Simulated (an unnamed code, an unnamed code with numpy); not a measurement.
# AlN: photoexcited carriers and the lattice, part 3 of 3

Aim: how do the phonons, stress and gap of AlN respond when electrons are lifted over the gap? The cell was relaxed beforehand at this level; its volume lies 4.2 % under that of the starting entry.

unnamed code; DFT LDA, scalar-relativistic, plane waves, PAW.

So far. Step 3 (Ground state, excited electrons 0 e/cell): At this level the gap is 4.71 eV on the k-mesh of the self-consistent run, which can miss the band edges. Step 4 (Phonons, excited electrons 0 e/cell): The highest branch reaches 895 cm⁻¹ on this path, at Γ. No branch goes imaginary on this path. The relaxed cell has a = 4.011 Å (conventional setting).

## 9. Self-consistent run, excited carriers

Contents of input.yaml:

```yaml
crystal:
  lattice:
    - [0.0, 2.0054623695, 2.0054623695]
    - [2.0054623695, 0.0, 2.0054623695]
    - [2.0054623695, 2.0054623695, 0.0]
  atoms:
    - { symbol: Al, position: [0.5, 0.5, 0.5] }
    - { symbol: "N", position: [0.0, 0.0, 0.0] }
kpoints:
  mp_grid: { grid: [14, 14, 14] }
hamiltonian:
  xc: lda
scf:
  occupations: { method: fermi_dirac, width: 0.05, conduction_electrons: 0.2 }
  n_extra_bands: 8
output:
  forces: true
  stress: true
  eigenvalues: true
  populations: true
```

The run is started by

```sh
> dft run input.yaml --threads 4 --pin off --max-ram 8192MiB --backend cpu --events-out ev --progress --plain --runs-dir out
```

Numbers of over 12 decimals in the logs are rounded to 6 here.

Log:

```text
[...]
Crystal: 2 atoms, lattice volume = 16.131 Å³
Basis set: ecut = 420 eV, 331 PW (Γ)
Bands: 13, of which v1, the nominal top of the filled ones, is band 4 counted from 1 (3 counted from 0)
Symmetry: 48 space group operations
[...]
k-points: 104 of 2744
[...]
k-point 1: bands = [-6.4113, 10.4365, 10.8957, 10.8957, 17.5300, 22.7884, 23.4971, 23.4971, ... 5 higher]
  k-point 2: bands = [-6.0944, 9.1552, 10.7207, 10.7207, 18.1329, 22.0486, 23.8426, 23.8426, ... 5 higher]
  k-point 103: bands = [-1.9993, 4.8443, 5.7567, 7.1471, 19.1209, 20.8485, 22.7883, 23.9786, ... 5 higher]
--- Löwdin populations: 2 sites ---
  site symbol       q [e]
     0     Al      1.9834
     1      N      5.8850
  spilling = 0.016446 (of n_electrons = 8.000000)
[key lines of the parts left out:]
SCF converged after 6 iterations
Free energy (F): -888.456468 eV
Fermi energy:    13.829479 (holes 10.406433, electrons 17.252525) eV
P = ⅓ Tr σ = 13.0956 GPa (130.956 kbar)
```

Wall time 0.44 s (4 threads of Intel Xeon 6975P-C (Granite Rapids), shared host); peak memory 0.27 GiB; 1.2 s of CPU time.

## 10. Phonons, excited electrons 0.2 e/cell

input.yaml, the sections that differ from step 9:

```yaml
output:
  eigenvalues: true
phonons:
  method: fd
  supercell: [2, 2, 2]
  temperatures: { t_max: 1000, t_step: 50 }
  qpath:
    path:
      - [[0.0, 0.0, 0.0], [0.5, 0.0, 0.5], [0.625, 0.25, 0.625]]
      - [[0.375, 0.375, 0.75], [0.0, 0.0, 0.0], [0.5, 0.5, 0.5], [0.5, 0.25, 0.75], [0.5, 0.0, 0.5]]
    npoints: 10
# crystal, kpoints, hamiltonian, scf: as in step 9
```

Log:

```text
[...]
Crystal: 2 atoms, lattice volume = 16.131 Å³
Basis set: ecut = 420 eV, 331 PW (Γ)
Bands: 13, of which v1, the nominal top of the filled ones, is band 4 counted from 1 (3 counted from 0)
Symmetry: 48 space group operations
k-points: 104 of 2744
[...]
SCF iter   1: F=—  HF=-889.210416 eV  |F-HF|=—  |Δ(HF+E_count)|=         —  Δρ=1.08e-1  dr2=2.11e0  ethr=3.10e-3  ⟨swp⟩=4.7  Hψ=7582  notcnv=0  defer=24
[...]
k-point 2: bands = [-6.0945, -4.1512, -3.0556, -3.0556, -3.0556, -2.4537, -2.4537, -2.4537, ... 96 higher]
  k-point 19: bands = [-4.7794, -4.5646, -4.5646, -3.9677, -2.7575, -2.4288, -2.3546, -2.3546, ... 96 higher]
[...]
ASR residual: 2.421e-5 → 0.000e0 eV/Å²; symmetrization residual: 6.461e-5 eV/Å²
  largest component of a force at the reference: 4.0e-29 eV/Å
  ASR residual per site (eV/Å²): 1.56e-5 2.42e-5
  Γ frequencies (cm⁻¹): 0.00 0.00 0.00 462.20 462.20 462.20
[...]
[key lines of the parts left out:]
SCF converged after 2 iterations
Free energy (F): -7107.651742 eV
Fermi energy:    13.829458 (holes 10.406386, electrons 17.252530) eV
```

The job ended after 9.7 s (4 threads; peak memory 0.95 GiB; 35 s of CPU time).

No LO-TO term. The phonon branches at the labelled points (cm⁻¹):

```csv
point,branch 1,branch 2,branch 3,branch 4,branch 5,branch 6
Γ,0,0,0,462,462,462
halfway,215,215,357,514,514,552
X,322,322,463,575,575,681
halfway,320,334,450,569,583,674
U,314,359,414,551,602,650
jump to K,314,359,414,551,602,650
halfway,229,241,333,473,526,568
Γ,0,0,0,462,462,462
halfway,194,194,296,474,474,555
L,260,260,393,493,493,651
halfway,295,328,389,523,567,642
W,334,384,384,556,629,629
halfway,328,338,438,566,591,666
X,322,322,463,575,575,681
```

The phonon branches as a text plot (rows in cm⁻¹):

```
    667 |         ********                                   ****
    639 |        *        **                   **************
    610 |                ******               *         *  ***
    582 |       *   *****    ****            *         *      ***
    554 |      * ***    ***    *            *        ** ******
    525 |    ****          **   **         *        ****
    497 |   ***              *** ****     *   *******
    468 |****       ***         **************                 **
    440 |         **   **                                    **
    412 |        *       **                                 *
    383 |       *          ****                *************
    355 |      *        *** *  *              *        **   **
    327 |           *******     *            *        * *********
    298 |    **   **       ****  *          *       ****
    270 |        *             *                *****
    241 |   *   *               * **       *  **
    213 |      *                 *           *
    185 |    **                  *        * *
    156 |  *                      ***      *
    128 |   *                            **
     99 | **                        **   *
     71 |                               *
     43 | *                          *  *
     14 |*                            **
         Γ           X  U|K            Γ         L        W     X
```

The highest branch reaches 681 cm⁻¹ on this path, at X. No branch goes imaginary on this path.

## 11. The series

This step: DFT LDA, scalar-relativistic, plane waves, PAW (unnamed code with numpy post-processing).

At the cell of the ground state; adiabatic phonons, no LO-TO term. Series, by row:

```csv
x electrons a cell held in the conduction bands (e/cell),carriers (cm^-3),pressure change (GPa),gap between the band sets (eV),Fermi level - valence top (eV),largest force component (eV/Å),highest Γ mode (cm⁻¹),lowest optical Γ mode (cm⁻¹),lowest mode off Γ (cm⁻¹)
0,0,0.002,4.708,-,0,477.2,477.2,310.4
0.02,1.24e21,1.747,4.744,-,0,474.7,474.7,305.3
0.08,4.96e21,6.011,4.847,-,0,468.9,468.9,291.3
0.2,1.24e22,13.09,5.044,-,0,462.2,462.2,259.8
```

The frequency by x electrons a cell held in the conduction bands:

```csv
x electrons a cell held in the conduction bands (e/cell),highest Γ mode (cm⁻¹),lowest optical Γ mode (cm⁻¹),lowest mode off Γ (cm⁻¹)
0.0000,477,477,310
0.0200,475,475,305
0.0800,469,469,291
0.2000,462,462,260
```

## 12. Results

| Item | Value |
| --- | --- |
| x electrons a cell held in the conduction bands (e/cell), first and last | 0 and 0.2 |
| carriers (cm^-3), first and last | 0 and 1.24e22 |
| pressure change (GPa), first and last | 0.002 and 13.09 |
| gap between the band sets (eV), first and last | 4.708 and 5.044 |
| highest Γ mode (cm⁻¹), first and last | 477.2 and 462.2 |
| lowest optical Γ mode (cm⁻¹), first and last | 477.2 and 462.2 |
| lowest mode off Γ (cm⁻¹), first and last | 310.4 and 259.8 |

In words: With 0.2 excited electrons a cell the highest zone-centre frequency falls by 3.1 %. The highest zone-centre frequency goes from 477 to 462 cm⁻¹ at the last point. The lowest frequency off the zone centre on the q-mesh goes from 310 to 260 cm⁻¹ at the last point. At the last point the carriers raise the mean pressure on the clamped cell by 13.1 GPa. Frequencies are ranked by size, not followed by pattern, so where modes cross a single mode can soften far more than these figures show. The ions stay at their ground-state places. The gap column is the Kohn–Sham value and leaves out the change in screened exchange among the carriers. Electrons and holes keep separate Fermi levels, as after a light pulse and before recombination.

[Launcher and loader lines and one remark on files are left out of these logs.]

[Logs are printed without paths, hosts, clocks, repeated set-up lines and the standing remarks that a program may print on its own settings, such as how far it seeks lower states.]

[Hosts, paths, dates, database ids (printed as entryN), source tags and the programs' standing remarks are cut or masked in the printed files.]
